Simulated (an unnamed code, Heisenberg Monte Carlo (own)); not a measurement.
# Two sublattices by hand: the ordering temperature of Ni4N

Ni4N holds two kinds of magnetic site. Work out the mean-field ordering temperature by hand from the computed couplings, and check the program's value.

Method: PBEsol; plane-wave spin-polarised DFT, collinear, default PAW files, exchange couplings from one run's states, in the unnamed code.

In doubt: couplings from runs with rigid moments are approximate, which bears on exchange couplings and what follows from them.

### Step 1. Starting point

Symmetry: Pm-3m, No. 221, cubic system. The conventional cell has a = 3.715 Å, b = 3.715 Å, c = 3.715 Å, α = 90.00°, β = 90.00°, γ = 90.00°. Ni has 12 Ni at 2.63 Å nearest. Nearest to Ni lie 2 N at 1.86 Å. N has 6 Ni at 1.86 Å nearest. Farther neighbours and most contacts between anions are not listed.

Structure file:

```cif
data_structure
_symmetry_space_group_name_H-M 'P 1'
_symmetry_Int_Tables_number 1
_cell_length_a 3.7151
_cell_length_b 3.7151
_cell_length_c 3.7151
_cell_angle_alpha 90.000
_cell_angle_beta 90.000
_cell_angle_gamma 90.000
_cell_volume 51.28
loop_
_atom_site_label
_atom_site_type_symbol
_atom_site_fract_x
_atom_site_fract_y
_atom_site_fract_z
_atom_site_occupancy
Ni1 Ni 0.00000 0.00000 0.00000 1
Ni2 Ni 0.50000 0.50000 0.00000 1
Ni3 Ni 0.50000 0.00000 0.50000 1
Ni4 Ni 0.00000 0.50000 0.50000 1
N5 N 0.50000 0.50000 0.50000 1
```

### Step 2. The couplings

Contents of input.yaml:

```yaml
crystal:
  lattice:
    - [3.715139, 0.0, 0.0]
    - [0.0, 3.715139, 0.0]
    - [0.0, 0.0, 3.715139]
  atoms:
    - { symbol: Ni, position: [0.0, 0.0, 0.0], spin: 0.7 }
    - { symbol: Ni, position: [0.5, 0.5, 0.0], spin: 0.2 }
    - { symbol: Ni, position: [0.5, 0.0, 0.5], spin: 0.2 }
    - { symbol: Ni, position: [0.0, 0.5, 0.5], spin: 0.2 }
    - { symbol: "N", position: [0.5, 0.5, 0.5] }
magnetization:
  spin_polarized: true
kpoints:
  mp_grid: { grid: [12, 12, 12] }
  band_path:
    path:
      - [0.0, 0.0, 0.0]
      - [0.0, 0.5, 0.0]
      - [0.5, 0.5, 0.0]
      - [0.0, 0.0, 0.0]
      - [0.5, 0.5, 0.5]
      - [0.0, 0.5, 0.0]
      - [0.5, 0.5, 0.5]
    npoints: 11
hamiltonian:
  xc: pbesol
scf:
  occupations: { method: fermi_dirac, width: 0.1 }
  lower_state_search: "off"
output:
  write_bands: true
  eigenstates:
    nscf_kmesh: { grid: [12, 12, 12] }
    top_band: c78
    exchange_couplings: { magnetic: [{ species: Ni }] }
checkpoint:
  read: ground.run
```

Launch:

```console
$ dft run input.yaml --threads 4 --pin off --max-ram 8192MiB --backend cpu --events-out ev --progress --plain --runs-dir out
```

Numbers of over 12 decimals in the logs are rounded to 6 here.

Output:

```text
[...]
k-point 0 ↑: bands = [... 35 lower, 15.9940, 16.1380, 16.3703, 16.3703, 16.3703, 18.5017, 21.6439, 21.6439, ... 4 higher]
  k-point 1 ↑: bands = [... 35 lower, 15.9840, 16.1136, 16.3063, 16.3063, 16.3703, 18.5590, 21.1869, 21.7345, ... 4 higher]
  k-point 2 ↑: bands = [... 35 lower, 15.9461, 16.0525, 16.1332, 16.1332, 16.3705, 18.7190, 20.4293, 21.9808, ... 4 higher]
  k-point 83 ↓: bands = [... 35 lower, 16.2747, 16.2747, 16.2747, 16.7406, 16.7406, 18.4399, 18.4399, 18.4399, ... 4 higher]
[key lines of the parts left out:]
SCF converged after 2 iterations
Magnetization: 1.3741 μB (39.1871 up, 37.8129 down)
Free energy (F): -23598.236381 eV
Fermi energy:    16.615976 eV
```

Wall time 17 min (4 threads of Intel Xeon Platinum 8375C at 2.90GHz (Ice Lake), shared host); peak memory 4.3 GiB; 69 min of CPU time.

This run about the ferromagnetic state, at constrained moments, gave the couplings below, with E = −Σ J_ij e_i·e_j over ordered pairs of unit vectors. The magnetic atoms fall into two kinds: Ni(A) (Ni1) and Ni(B) (Ni2, Ni3 and Ni4). For one atom of each kind the table lists the shells whose term z × |J| reaches 5 % of the larger total from either end (a cut chosen so that the result stays within 4 % of the full sum); s is +1 for parallel and −1 for opposed moments in this state.

| from | to | distance (Å) | z | s | J (meV) | z s J (meV) |
| --- | --- | --- | --- | --- | --- | --- |
| Ni(A) | Ni(A) | 3.72 | 6 | +1 | 1.06 | 6.36 |
| Ni(A) | Ni(A) | 5.25 | 12 | +1 | 0.692 | 8.30 |
| Ni(A) | Ni(B) | 2.63 | 12 | +1 | 1.39 | 16.7 |
| Ni(A) | Ni(B) | 4.55 | 24 | +1 | -0.105 | -2.52 |
| Ni(B) | Ni(A) | 2.63 | 4 | +1 | 1.39 | 5.56 |
| Ni(B) | Ni(A) | 4.55 | 8 | +1 | -0.105 | -0.84 |
| Ni(B) | Ni(B) | 2.63 | 8 | +1 | 0.44 | 3.52 |

### Step 3. The molecular fields

Let m_A and m_B be the thermal means along each atom's own direction. Each pair counts twice, so an atom of kind a feels h_a = 2 Σ_b M_ab m_b, with M_ab the sum of z s J from a to the atoms of kind b. For classical unit spins m_a ≈ h_a/(3 k_BT) near the transition, so order sets in where k_BT = (2/3) λ, with λ the largest eigenvalue of M.

| M (meV) | to Ni(A) | to Ni(B) |
| --- | --- | --- |
| from Ni(A) | 14.66 | 14.16 |
| from Ni(B) | 4.72 | 3.52 |

λ = (M_AA + M_BB)/2 + √[((M_AA − M_BB)/2)² + M_AB M_BA] = 9.092 + √[(5.572)² + 66.84] = 19.0 meV, so T = 2 × 18.99 / (3 × 0.08617) = 147 K. The program, with all shells, gives 148 K.

### Step 4. Outcome

```json
{
 "largest eigenvalue of M": "19.0 meV",
 "mean-field temperature by hand": "147 K",
 "mean-field temperature of the program": "148 K"
}
```

**Reading.** The 2 × 2 matrix gives a mean-field temperature of 147 K, 0.99 % from the program's value. The eigenvector has m_B/m_A = 0.31: just below the transition Ni(A) carries the larger order. With fluctuations the other estimates are 112 K by Tyablikov, 81.6 K by Monte Carlo (own code), smoothed heat-capacity peak and 123 K by its susceptibility peak.

To bear in mind: On simple test lattices, Monte Carlo cells of this size put the heat-capacity peak about 5 % under the transition. In sibling runs with other settings (the kind of rotation and the functional; 5 of 5 at rigid moments) the mean-field temperature, where this order stays the lowest by its couplings, runs from 93.5 to 161 K. This exercise is set only for crystals whose listed pairs give the program's mean-field value within 4 %, so that agreement is no test of the method. Temperatures are for classical spins of fixed length. Moments collapsed or turned in other starts, so a Heisenberg model is a rough guide here. The cell is a computed entry of a database, at its computed volume; whether it is the phase that this substance takes at low temperature was not checked, so the results belong to this structure alone. The program's own search for lower states was off in the run that this rests on.

[Logs and program files are shortened in this print: banners, set-up blocks, solver, clock and traceback lines can be left out without a mark of their own.]

[Logs are printed without paths, hosts, clocks, repeated set-up lines and the standing remarks that a program may print on its own settings, such as how far it seeks lower states.]

[Hosts, paths, dates, database ids (printed as entryN), source tags and the programs' standing remarks are cut or masked in the printed files.]

[Where a cell is said to come from a database of computed structures, the database is the Materials Project.]
